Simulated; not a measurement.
## Ag_Si in SiO2 (P3_121), charge 0

Wanted: the geometry of Ag_Si at charge 0 in SiO2 (P3_121), and the states that it brings. We take a cell of 72 host atoms with 1 Si taken out and 1 Ag put in.

Program: an electronic-structure code. Level of theory: plane-wave PAW DFT, r2SCAN; relaxation and single points of a defect supercell. Results are calculated unless marked as measured.

### Step 1. Starting point

The cell holds 72 atoms: 23 Si, 48 O and 1 Ag. Its edges and angles: a = 9.842 Å, b = 9.842 Å, c = 10.833 Å, α = 90.0°, β = 90.0°, γ = 120.0°. It derives from SiO2 (space group P3_121). Nearest the centre at fractional (0.266, 0.266, 0.500): Ag10 at 0.00 Å, O9 at 1.61 Å, O14 at 1.61 Å, O16 at 1.62 Å, O4 at 1.62 Å, Si30 at 3.06 Å, Si38 at 3.06 Å, Si12 at 3.06 Å.

Structure file:

```xyz
72
Lattice="9.8422 0.0000 0.0000 -4.9211 8.5236 0.0000 0.0000 0.0000 10.8331" Properties=species:S:1:pos:R:3 pbc="T T T"
Si    1.3066    2.2631    0.0000
Si   -1.1539    1.9987    3.6110
Si    2.3079    0.0000    1.8055
O     0.3072    1.7610    4.2497
O     0.7818    3.6474    0.6387
O    -1.0891    3.1152    2.4442
O     1.3715    1.1466    1.1668
O     3.2424    0.6144    2.9723
O     2.7678    2.5008    4.7778
Ag    1.3066    2.2631    5.4165
Si   -1.1539    1.9987    9.0276
Si    2.3079    0.0000    7.2220
O     0.3072    1.7610    9.6663
O     0.7818    3.6474    6.0552
O    -1.0891    3.1152    7.8608
O     1.3715    1.1466    6.5833
O     3.2424    0.6144    8.3889
O     2.7678    2.5008   10.1944
Si   -1.1539    6.5249    0.0000
Si   -3.6145    6.2605    3.6110
Si   -0.1527    4.2618    1.8055
O    -2.1533    6.0228    4.2497
O    -1.6787    7.9092    0.6387
O    -3.5496    7.3770    2.4442
O    -1.0891    5.4084    1.1668
O     0.7818    4.8762    2.9723
O     0.3072    6.7626    4.7778
Si   -1.1539    6.5249    5.4165
Si   -3.6145    6.2605    9.0276
Si   -0.1527    4.2618    7.2220
O    -2.1533    6.0228    9.6663
O    -1.6787    7.9092    6.0552
O    -3.5496    7.3770    7.8608
O    -1.0891    5.4084    6.5833
O     0.7818    4.8762    8.3889
O     0.3072    6.7626   10.1944
Si    6.2277    2.2631    0.0000
Si    3.7672    1.9987    3.6110
Si    7.2290    0.0000    1.8055
O     5.2283    1.7610    4.2497
O     5.7029    3.6474    0.6387
O     3.8320    3.1152    2.4442
O     6.2926    1.1466    1.1668
O     8.1635    0.6144    2.9723
O     7.6889    2.5008    4.7778
Si    6.2277    2.2631    5.4165
Si    3.7672    1.9987    9.0276
Si    7.2290    0.0000    7.2220
O     5.2283    1.7610    9.6663
O     5.7029    3.6474    6.0552
O     3.8320    3.1152    7.8608
O     6.2926    1.1466    6.5833
O     8.1635    0.6144    8.3889
O     7.6889    2.5008   10.1944
Si    3.7672    6.5249    0.0000
Si    1.3066    6.2605    3.6110
Si    4.7684    4.2618    1.8055
O     2.7678    6.0228    4.2497
O     3.2424    7.9092    0.6387
O     1.3715    7.3770    2.4442
O     3.8320    5.4084    1.1668
O     5.7029    4.8762    2.9723
O     5.2283    6.7626    4.7778
Si    3.7672    6.5249    5.4165
Si    1.3066    6.2605    9.0276
Si    4.7684    4.2618    7.2220
O     2.7678    6.0228    9.6663
O     3.2424    7.9092    6.0552
O     1.3715    7.3770    7.8608
O     3.8320    5.4084    6.5833
O     5.7029    4.8762    8.3889
O     5.2283    6.7626   10.1944
```

The host's dielectric constants go in as inputs: (2.49, 2.49, 2.52) for the electrons alone, (4.64, 4.64, 4.86) with the ions, computed on the host (DFPT, PBEsol, on the r2SCAN cell), and a cell off the functional's own equilibrium shifts the ionic part.

The cell's shortest repeat is 9.8 Å.

Spin is on, and the cell's moment is fixed at 1 μB.

### Step 2. Relaxing the atoms, r2SCAN

Each atom starts 0.05 Å or so off its site in a random direction: a symmetric start keeps its symmetry, and would miss off-centre moves and Jahn–Teller distortions. Forces are taken at one point at (¼, ¼, ¼). The electron count is odd, so at least one spin is unpaired; this run locks the moment at 1 μB.

File q0_M1.relax/input.yaml:

```yaml
crystal:
  lattice:
    - [4.92110207, 0.0, 0.0]
    - [-2.46055103, 4.2617994, 0.0]
    - [0.0, 0.0, 5.41653476]
  atoms:
    - { symbol: Si, position: [0.53102872, 0.53102872, 0.0] }
    - { symbol: Si, position: [0.0, 0.46897128, 0.66666667] }
    - { symbol: Si, position: [0.46897128, 0.0, 0.33333333] }
    - { symbol: O, position: [0.26903805, 0.413213, 0.78458424] }
    - { symbol: O, position: [0.586787, 0.85582505, 0.11791757] }
    - { symbol: O, position: [0.14417495, 0.73096195, 0.4512509] }
    - { symbol: O, position: [0.413213, 0.26903805, 0.21541576] }
    - { symbol: O, position: [0.73096195, 0.14417495, 0.5487491] }
    - { symbol: O, position: [0.85582505, 0.586787, 0.88208243] }
  supercell: [2, 2, 2]
  defects: [{ substitution: { at: 9, symbol: Ag } }]
basis:
  ecutwfc: 500
  xc_grid: 2
hamiltonian:
  xc: r2scan
  pseudopotentials: { kind: paw, paw: { folder: soft_1 } }
kpoints:
  mp_grid: { grid: [1, 1, 1], shift: [0.25, 0.25, 0.25] }
magnetization:
  spin_polarized: true
  initial_magnetization: 1
  spin_locking: { lock_magnetization: hard }
scf:
  occupations: { method: fixed }
  max_iter: 100
output:
  forces: true
  charged_corrections: { epsilon: [2.49, 2.49, 2.52], static_epsilon: [4.64, 4.64, 4.86] }
relax:
  f_tol: 0.02
  max_steps: 80
  random_displacement: { amplitude: 0.05, seed: 4180 }
checkpoint:
  write: "../q0_M1.relax.run"
  compress: false
  write_wavefunctions: true
  write_every: 100000
```

Command:

```
$ dft run input.yaml --threads 4 --pin off --max-ram 15073MiB --backend cpu --events-out ev --progress --plain --runs-dir out
```

Numbers of over 12 decimals in the logs are rounded to 6 here.

The log of the run:

```text
[... repeated set-up lines and file paths are left out, and long positions are rounded to six places ...]
Warning: This run holds its total moment fixed (magnetization.spin_locking.lock_magnetization: hard) and mixes its density by anderson or broyden (scf.mixing.algorithm, typed or taken by auto). [...]
Engine: dft, x86_64-unknown-linux-gnu
Pseudopotentials: kind: paw
Pseudopotential: Si, paw, valence charge 4, recommended cutoff 500 eV (meta_gga), soft_1/Si.paw
Pseudopotential: O, paw, valence charge 6, recommended cutoff 500 eV (meta_gga), soft_1/O.paw
Pseudopotential: Ag, paw, valence charge 19, recommended cutoff 500 eV (meta_gga), soft_1/Ag.paw
Functional definition: r2SCAN
  parameter k0 = 0.174
  parameter k1 = 0.065
  parameter a1 = 4.9479
  exchange = r2scan_x(k0 = k0, k1 = k1, a1 = a1)
  correlation = r2scan_c
Crystal: 72 atoms, lattice volume = 908.797 Å³
Basis set: ecut = 500 eV, 23025 PW (Γ), exchange–correlation on 144×144×160 points (8 copies of the dense FFT grid, shifted against one another)
Bands: 272, of which v1, the nominal top of the filled ones, is band 200 counted from 1 (199 counted from 0)
Symmetry: 1 space group operations
k-points: 1
Non-local potential: Si, projectors of the file, l = 0: 2, l = 1: 2, l = 2: 1
Non-local potential: O, projectors of the file, l = 0: 2, l = 1: 2, l = 2: 1
Non-local potential: Ag, projectors of the file, l = 0: 3, l = 1: 2, l = 2: 2, l = 3: 1
PAW form: soft (Blöchl's): semilocal exchange-correlation on the pseudo side does not see the compensation charge
PAW frozen core: Si, regenerated for the run's functional (the file was generated under x = pbe(κ = 0.804, μ = 0.219515), c = pbe(β = 0.066725))
PAW frozen core: O, regenerated for the run's functional (the file was generated under x = pbe(κ = 0.804, μ = 0.219515), c = pbe(β = 0.066725))
PAW frozen core: Ag, regenerated for the run's functional (the file was generated under x = pbe(κ = 0.804, μ = 0.219515), c = pbe(β = 0.066725))
PAW one-centre angular grid: Si, 302 points (default); XC on 160 Gauss nodes
PAW one-centre angular grid: O, 302 points (default); XC on 160 Gauss nodes
PAW one-centre angular grid: Ag, 590 points (default); XC on 160 Gauss nodes
Initial density: superposition of atomic densities (chi_scale 0.1, normalization cell, long waves kept (reshape's long-wave potential 0.54 eV rms))
Starting moments: Σ|m| = 1 μB on 72 of 72 sites
Initial wavefunctions: pseudopotential atomic-orbital guess
Functional: x = r2scan, c = r2scan; τ floored in thin density (d = 2e-4 eV/Å³)
SCF iter   1: F=—  HF=-49688.812621 eV  |F-HF|=—  |Δ(HF+E_count)|=         —  Δρ=6.53e-2 (↑6.53e-2 ↓6.41e-2)  dr2=1.39e2  dr2_τ=4.05e0  dr2_m=3.14e-1  M=1.000 μB ∫|m|=1.048 μB  β_m=1.20  ethr=3.10e-3  ⟨swp⟩=5.0  Hψ=1772  notcnv=0  defer=140
preconditioner: auto → Resta (q_TF=auto, 2.379 Å⁻¹)  ε∞=2.6  [insulator: Δε(μ)=0.184 eV  Ē_g=18.979 eV  n_scr=212 (ndim 8)  ℏωp=24.4 eV  f_vac=0.006  ε∞_Penn≈2.6]
spin=Collinear: Resta preconditioning applied to the charge; magnetization (m = ρ↑ − ρ↓) channel mixes plain (no charge-response kernel on spin).
SCF iter   2: F=—  HF=-49661.832361 eV  |F-HF|=—  |Δ(HF+E_count)|=    2.70e1  Δρ=3.21e-2 (↑3.19e-2 ↓3.21e-2)  dr2=3.55e1  dr2_τ=4.14e-1  dr2_m=1.01e-2  M=1.000 μB ∫|m|=1.123 μB  β_m=1.20  ethr=3.10e-3  ⟨swp⟩=3.0  Hψ=969  notcnv=0  defer=141  κ⁻¹=1.0e0(r=1)
SCF iter   3: F=—  HF=-49659.503480 eV  |F-HF|=—  |Δ(HF+E_count)|=    2.33e0  Δρ=1.65e-2 (↑1.63e-2 ↓1.65e-2)  dr2=5.11e0  dr2_τ=1.03e-1  dr2_m=1.35e-2  M=1.000 μB ∫|m|=1.205 μB  β_m=1.20  ethr=3.10e-3  ⟨swp⟩=3.0  Hψ=937  notcnv=0  defer=141  κ⁻¹=6.9e-2(r=2)
SCF iter   4: F=—  HF=-49660.133527 eV  |F-HF|=—  |Δ(HF+E_count)|=   6.30e-1  Δρ=1.15e-2 (↑1.15e-2 ↓1.09e-2)  dr2=1.91e0  dr2_τ=5.42e-2  dr2_m=6.66e-2  M=1.000 μB ∫|m|=1.601 μB  β_m=1.20  ethr=1.28e-3  ⟨swp⟩=2.5  Hψ=565  notcnv=0  defer=141  κ⁻¹=1.9e-2(r=3)
SCF iter   5: F=—  HF=-49660.510084 eV  |F-HF|=—  |Δ(HF+E_count)|=   3.77e-1  Δρ=5.67e-3 (↑5.25e-3 ↓5.67e-3)  dr2=4.74e-1  dr2_τ=1.15e-2  dr2_m=2.62e-3  M=1.000 μB ∫|m|=1.995 μB  β_m=1.20  ethr=4.80e-4  ⟨swp⟩=3.0  Hψ=815  notcnv=0  defer=141  κ⁻¹=8.0e-3(r=4)
SCF iter   6: F=—  HF=-49660.646611 eV  |F-HF|=—  |Δ(HF+E_count)|=   1.37e-1  Δρ=2.73e-3 (↑2.20e-3 ↓2.73e-3)  dr2=7.66e-2  dr2_τ=2.85e-3  dr2_m=1.17e-2  M=1.000 μB ∫|m|=2.033 μB  β_m=1.20  ethr=1.19e-4  ⟨swp⟩=2.0  Hψ=962  notcnv=0  defer=141  κ⁻¹=1.4e-3(r=5)
SCF iter   7: F=—  HF=-49660.739186 eV  |F-HF|=—  |Δ(HF+E_count)|=   9.26e-2  Δρ=9.85e-4 (↑8.80e-4 ↓9.85e-4)  dr2=1.56e-2  dr2_τ=3.77e-4  dr2_m=7.66e-4  M=1.000 μB ∫|m|=1.973 μB  β_m=1.20  ethr=1.92e-5  ⟨swp⟩=3.0  Hψ=816  notcnv=0  defer=141  κ⁻¹=3.7e-4(r=6)
SCF iter   8: F=—  HF=-49660.749994 eV  |F-HF|=—  |Δ(HF+E_count)|=   1.08e-2  Δρ=5.54e-4 (↑5.14e-4 ↓5.54e-4)  dr2=5.18e-3  dr2_τ=1.39e-4  dr2_m=8.01e-5  M=1.000 μB ∫|m|=1.977 μB  β_m=1.20  ethr=3.91e-6  ⟨swp⟩=2.5  Hψ=814  notcnv=0  defer=141  κ⁻¹=4.7e-5(r=7)
SCF iter   9: F=—  HF=-49660.755870 eV  |F-HF|=—  |Δ(HF+E_count)|=   5.88e-3  Δρ=2.57e-4 (↑2.33e-4 ↓2.57e-4)  dr2=1.14e-3  dr2_τ=3.02e-5  dr2_m=5.65e-5  M=1.000 μB ∫|m|=1.978 μB  β_m=1.20  ethr=1.30e-6  ⟨swp⟩=2.0  Hψ=813  notcnv=0  defer=141  κ⁻¹=6.5e-6(r=8)
SCF iter  10: F=—  HF=-49660.757418 eV  |F-HF|=—  |Δ(HF+E_count)|=   1.55e-3  Δρ=9.60e-5 (↑9.60e-5 ↓8.00e-5)  dr2=1.29e-4  dr2_τ=2.84e-6  dr2_m=8.31e-6  M=1.000 μB ∫|m|=1.983 μB  β_m=1.20  ethr=2.85e-7  ⟨swp⟩=2.0  Hψ=813  notcnv=0  defer=141  κ⁻¹=3.5e-6(r=8)
SCF iter  11: F=—  HF=-49660.757538 eV  |F-HF|=—  |Δ(HF+E_count)|=   1.20e-4  Δρ=6.47e-5 (↑6.47e-5 ↓4.03e-5)  dr2=3.89e-5  dr2_τ=1.14e-6  dr2_m=5.99e-6  M=1.000 μB ∫|m|=1.984 μB  β_m=1.20  ethr=3.24e-8  ⟨swp⟩=2.0  Hψ=809  notcnv=0  defer=141  κ⁻¹=7.8e-6(r=8)
SCF iter  12: F=—  HF=-49660.757588 eV  |F-HF|=—  |Δ(HF+E_count)|=   4.97e-5  Δρ=2.02e-5 (↑1.57e-5 ↓2.02e-5)  dr2=6.02e-6  dr2_τ=1.70e-7  dr2_m=6.10e-7  M=1.000 μB ∫|m|=1.983 μB  β_m=1.20  ethr=2.51e-9  ⟨swp⟩=3.0  Hψ=2048  notcnv=0  κ⁻¹=3.1e-6(r=8)
SCF iter  13: F=—  HF=-49660.757596 eV  |F-HF|=—  |Δ(HF+E_count)|=   8.44e-6  Δρ=1.31e-5 (↑8.17e-6 ↓1.31e-5)  dr2=1.68e-6  dr2_τ=4.77e-8  dr2_m=2.27e-7  M=1.000 μB ∫|m|=1.983 μB  β_m=1.20  ethr=1.51e-9  ⟨swp⟩=4.0  Hψ=1643  notcnv=0  κ⁻¹=3.4e-6(r=8)
SCF iter  14: F=-49660.757601 eV  HF=-49660.757599 eV  |F-HF|=1.86e-6  |Δ(HF+E_count)|=   3.17e-6  Δρ=6.19e-6 (↑5.88e-6 ↓6.19e-6)  dr2=5.29e-7  dr2_τ=1.36e-8  dr2_m=4.80e-8  M=1.000 μB ∫|m|=1.983 μB  ethr=4.21e-10  ⟨swp⟩=3.5  Hψ=1351  notcnv=0
SCF 1 converged in 14 iterations: F = -49660.757601 eV  dr2 = 5.29e-7
[...]
relax step   4: F+E_penalty+E_count = -49673.56638667 eV  Δ(F+E_penalty+E_count) = -6.057e-1 eV  max|allowed force component| = 5.882e-1 eV/Å  Δτ_max = 0.2000 Å  (10 SCF iters, dr2 threshold 1.00e-4 eV, accepted)
relax step   5: F+E_penalty+E_count = -49673.77322933 eV  Δ(F+E_penalty+E_count) = -2.068e-1 eV  max|allowed force component| = 2.193e-1 eV/Å  Δτ_max = 0.2000 Å  (10 SCF iters, dr2 threshold 3.88e-5 eV, accepted)
relax step   6: F+E_penalty+E_count = -49673.83171919 eV  Δ(F+E_penalty+E_count) = -5.849e-2 eV  max|allowed force component| = 6.394e-1 eV/Å  Δτ_max = 0.1967 Å  (14 SCF iters, dr2 threshold 6.68e-6 eV, accepted)
relax step   7: F+E_penalty+E_count = -49674.03042833 eV  Δ(F+E_penalty+E_count) = -1.987e-1 eV  max|allowed force component| = 7.931e-1 eV/Å  Δτ_max = 0.2000 Å  (14 SCF iters, dr2 threshold 5.68e-5 eV, accepted)
relax step   8: F+E_penalty+E_count = -49674.18932427 eV  Δ(F+E_penalty+E_count) = -1.589e-1 eV  max|allowed force component| = 4.265e-1 eV/Å  Δτ_max = 0.1938 Å  (8 SCF iters, dr2 threshold 1.00e-4 eV, accepted)
relax step   9: F+E_penalty+E_count = -49674.25960963 eV  Δ(F+E_penalty+E_count) = -7.029e-2 eV  max|allowed force component| = 1.730e-1 eV/Å  Δτ_max = 0.0871 Å  (8 SCF iters, dr2 threshold 5.26e-5 eV, accepted)
relax step  10: F+E_penalty+E_count = -49674.26847154 eV  Δ(F+E_penalty+E_count) = -8.862e-3 eV  max|allowed force component| = 7.572e-2 eV/Å  Δτ_max = 0.0719 Å  (9 SCF iters, dr2 threshold 4.92e-6 eV, accepted)
relax step  11: F+E_penalty+E_count = -49674.27091135 eV  Δ(F+E_penalty+E_count) = -2.440e-3 eV  max|allowed force component| = 4.705e-2 eV/Å  Δτ_max = 0.0267 Å  (9 SCF iters, dr2 threshold 9.43e-7 eV, accepted)
relax step  12: F+E_penalty+E_count = -49674.27149605 eV  Δ(F+E_penalty+E_count) = -5.847e-4 eV  max|allowed force component| = 1.447e-2 eV/Å  Δτ_max = 0.0064 Å  (8 SCF iters, dr2 threshold 4.24e-7 eV, accepted)
iter 1 solved again at ethr=2.80e-11 eV; its pass at ethr=3.10e-3 eV (dr2=1.12e-7 eV) is discarded
SCF iter   1: F=—  HF=-49674.271496 eV  |F-HF|=—  |Δ(HF+E_count)|=         —  Δρ=2.34e-6 (↑2.14e-6 ↓2.34e-6)  dr2=1.12e-7  dr2_τ=2.31e-9  dr2_m=2.06e-9  M=1.000 μB ∫|m|=1.293 μB  β_m=1.20  ethr=2.80e-11  ⟨swp⟩=1.0  Hψ=1236  notcnv=0  defer=134
SCF iter   2: F=-49674.271496 eV  HF=-49674.271496 eV  |F-HF|=4.49e-8  |Δ(HF+E_count)|=   3.48e-8  Δρ=1.57e-6 (↑1.57e-6 ↓1.55e-6)  dr2=5.99e-8  dr2_τ=1.04e-9  dr2_m=6.39e-11  M=1.000 μB ∫|m|=1.293 μB  ethr=2.51e-11  ⟨swp⟩=2.0  Hψ=1511  notcnv=0
SCF 13 converged in 2 iterations: F = -49674.271496 eV  dr2 = 5.99e-8
relax step  13: F+E_penalty+E_count = -49674.27149607 eV  Δ(F+E_penalty+E_count) = -1.501e-8 eV  max|allowed force component| = 1.456e-2 eV/Å  Δτ_max = 0.0000 Å  (2 SCF iters, accepted)
NSCF: frozen V_eff on 1 k-points
the band table was solved once a step of the walk had ended and its energy, with any forces and stress, was formed, with the checks that follow a solve (2889 applications of the Hamiltonian). They found nothing against the state; [...]
iter 1 solved again at ethr=1.50e-11 eV; its pass at ethr=3.10e-3 eV (dr2=5.98e-8 eV) is discarded
SCF iter   1: F=—  HF=-49674.271496 eV  |F-HF|=—  |Δ(HF+E_count)|=         —  Δρ=1.57e-6 (↑1.57e-6 ↓1.55e-6)  dr2=5.98e-8  dr2_τ=1.04e-9  dr2_m=6.42e-11  M=1.000 μB ∫|m|=1.293 μB  β_m=1.20  ethr=1.50e-11  ⟨swp⟩=1.0  Hψ=1510  notcnv=0
SCF iter   2: F=-49674.271496 eV  HF=-49674.271496 eV  |F-HF|=2.91e-8  |Δ(HF+E_count)|=   2.11e-8  Δρ=1.16e-6 (↑1.15e-6 ↓1.16e-6)  dr2=3.52e-8  dr2_τ=5.72e-10  dr2_m=3.28e-11  M=1.000 μB ∫|m|=1.293 μB  ethr=1.50e-11  ⟨swp⟩=3.0  Hψ=1057  notcnv=0
SCF 14 converged in 2 iterations: F = -49674.271496 eV  dr2 = 3.52e-8
NSCF: frozen V_eff on 1 k-points
the band table was solved once a step of the walk had ended and its energy, with any forces and stress, was formed, with the checks that follow a solve (1892 applications of the Hamiltonian). They found nothing against the state; [...]
SCF converged after 2 iterations
Stability not checked: this state was not tested for a lower state beside it, because the mixer in use, unlike msr1, does not test its closes by its own steps (another_mixer; see scf.mixing.algorithm and scf.lower_state_search)
Magnetization: 1.0000 μB (200.0000 up, 199.0000 down)
Absolute magnetization: 1.3043 μB (∫|ρ↑−ρ↓|, with the PAW one-centre terms)
Spin contamination: 0.0485 ħ² per cell (⟨S²⟩ above its minimum at these occupations)
Per-site moments (μB) at R_I (Å): [(-2.103848173087226e-5, 0.666870), (-0.000932215, 0.666302), (-2.5141710891141383e-5, 0.664855), [... 69 left out ...]
Free energy (F): -49674.271496 eV
Harris-Foulkes:  -49674.271496 eV  (|F-HF|=2.91e-8)
Internal energy: -49674.271496 eV  (E = F + TS)
E sigma→0 (E₀):  -49674.271496 eV
Fermi energy:    2.710555 (↑ 2.696897, ↓ 2.710555) eV
--- Per-component energies (eV) ---
  E_band       = -2356.930611
  E_kinetic    = 9805.742996
  E_local      = -27277.702935  (includes V_loc(G=0)·N_el)
  E_nonlocal   = 3002.933852
  E_hartree    = 10434.526000
  E_xc         = -4815.029619
  E_vxc        = -6386.621972  (∫ρ·V_xc dr)
  E_paw        = -23853.319193  (= ΣΔE_a)
  E_vpaw       = -2772.552350  (= ΣTr[D̂ρ^β])
  E_aug_tail   = 0.013629  (compensation charges beyond the density's cutoff)
  E_vtau       = 402.204554  (kinetic-family band-sum trace: ∫τ·v_τ [+ j·A + Jᵃ·Aᵃ] dr)
  E_ewald      = -16967.635787
  E_core_change = -3.800441  (= ΣΔE_core)
  E_smearing   = -0.000000  (= −TS)
  E_closure    = -0.000000  (closes the sum)
  Σ components = -49674.271496   (vs F -49674.271496, Δ=0.00e0)
--- Forces (eV/Å), atoms counted from 1 ---
  atom   1  Si    -0.00236138    -0.00158007     0.00388616
  atom   2  Si    -0.00328578    -0.00538493    -0.00738191
  [... 1 atom left out ...]
  atom   4  O     -0.01117399     0.00119019    -0.00526963
  [... 4 atoms left out ...]
  atom   9  O      0.00324974     0.00818202     0.00791130
  atom  10  Ag     0.01462115     0.00499308    -0.01014446
  [... 1 atom left out ...]
  atom  12  Si    -0.00041208    -0.00660750     0.00349033
  [... 1 atom left out ...]
  atom  14  O      0.00727432    -0.01396235    -0.00048066
  [... 1 atom left out ...]
  atom  16  O     -0.00761804    -0.00128053     0.00934294
  [... 13 atoms left out ...]
  atom  30  Si    -0.00181380     0.00347196    -0.00050238
  [... 1 atom left out ...]
  atom  32  O      0.00049156     0.00326387     0.00125815
  [... 5 atoms left out ...]
  atom  38  Si     0.00159435    -0.00217075    -0.00767217
  [... 34 atoms left out ...]
  max |Σ_I F_I| component: 1.86e-3 eV/Å
--- Band table (eV) ---
  k-point 0 ↑: bands = ["-91.7794", "-54.5143", "-54.2641", "-54.1705", [... 264 left out ...] "15.0461", "15.1156", "15.1793", "15.1956"]
  k-point 0 ↓: bands = ["-91.5199", "-54.4273", "-53.9438", "-53.7868", [... 264 left out ...] "15.0608", "15.1264", "15.1882", "15.2065"]
--- Relaxed structure (13 steps of the walk, 13 accepted, 0 SCFs on fresh bases) ---
  F+E_penalty+E_count = -49674.27149607 eV   max|allowed force component| = 1.456e-2 eV/Å
  atoms:
    - { symbol: Si, position: [0.269157, 0.269347, 4.447901514307042e-5] }
    - { symbol: Si, position: [0.011977, 0.232101, 0.328596] }
    [... 1 atom left out ...]
    - { symbol: O, position: [0.162901, 0.210529, 0.361582] }
    [... 4 atoms left out ...]
    - { symbol: O, position: [0.464588, 0.248548, 0.464817] }
    - { symbol: Ag, position: [0.321847, 0.322342, 0.500180] }
    [... 1 atom left out ...]
    - { symbol: Si, position: [0.231832, 0.012076, 0.671413] }
    [... 1 atom left out ...]
    - { symbol: O, position: [0.248500, 0.465510, 0.535301] }
    [... 1 atom left out ...]
    - { symbol: O, position: [0.210326, 0.163053, 0.638589] }
    [... 13 atoms left out ...]
    - { symbol: Si, position: [0.215862, 0.516060, 0.669015] }
    [... 1 atom left out ...]
    - { symbol: O, position: [0.274953, 0.942171, 0.552356] }
    [... 5 atoms left out ...]
    - { symbol: Si, position: [0.515556, 0.216175, 0.331195] }
    [... 34 atoms left out ...]
```

Wall time 13 min (4 threads of Intel Xeon Platinum 8259CL at 2.50GHz (Skylake/Cascade Lake), shared host); peak memory 3.8 GiB; 44 min of CPU time.

The steps of the relaxation:

```tsv
step	energy less that of the first step (eV)	largest force component (eV/Å)
1	0.0000	16.2246
2	-9.3209	4.5487
3	-12.2031	1.5232
4	-12.8088	0.5882
5	-13.0156	0.2193
6	-13.0741	0.6394
7	-13.2728	0.7931
8	-13.4317	0.4265
9	-13.5020	0.1730
10	-13.5109	0.0757
11	-13.5133	0.0471
12	-13.5139	0.0145
13	-13.5139	0.0146
```

The atoms that moved most (Å, from the sites as typed, ahead of the random displacement, the mean shift of all atoms taken out):

```tsv
atom	dx	dy	dz	length
O14	-0.622	0.326	-0.257	0.747
O9	0.587	-0.377	0.257	0.743
Ag10	0.280	0.490	0.002	0.565
O16	-0.098	0.249	0.334	0.428
O4	0.265	0.039	-0.333	0.428
O34	-0.225	0.267	0.212	0.409
O40	0.341	-0.060	-0.211	0.406
Si30	-0.257	0.143	0.025	0.295
```

The largest force component ends at 0.0146 eV/Å, within the tolerance of 0.02 eV/Å. The energy fell by 13.51 eV, counted from the randomly displaced start.

Neighbours of Ag10 at the end:

```tsv
atom	distance (Å)
O9	1.915
O14	1.915
O16	2.047
O4	2.047
Si30	3.171
Si38	3.173
Si2	3.292
Si12	3.293
```

[end of part 1 of 2]

[Logs are printed without paths, hosts, clocks, repeated set-up lines and the standing remarks that a program may print on its own settings, such as how far it seeks lower states.]

[Hosts, paths, dates, database ids (printed as entryN), source tags and the programs' standing remarks are cut or masked in the printed files.]

[A defect's name tells the site on which it was built; relaxed atoms can leave that site.]

[For some hosts the program warned that the k-mesh of the response run may be too coarse for force constants and the static dielectric constant; such warnings are not shown here.]
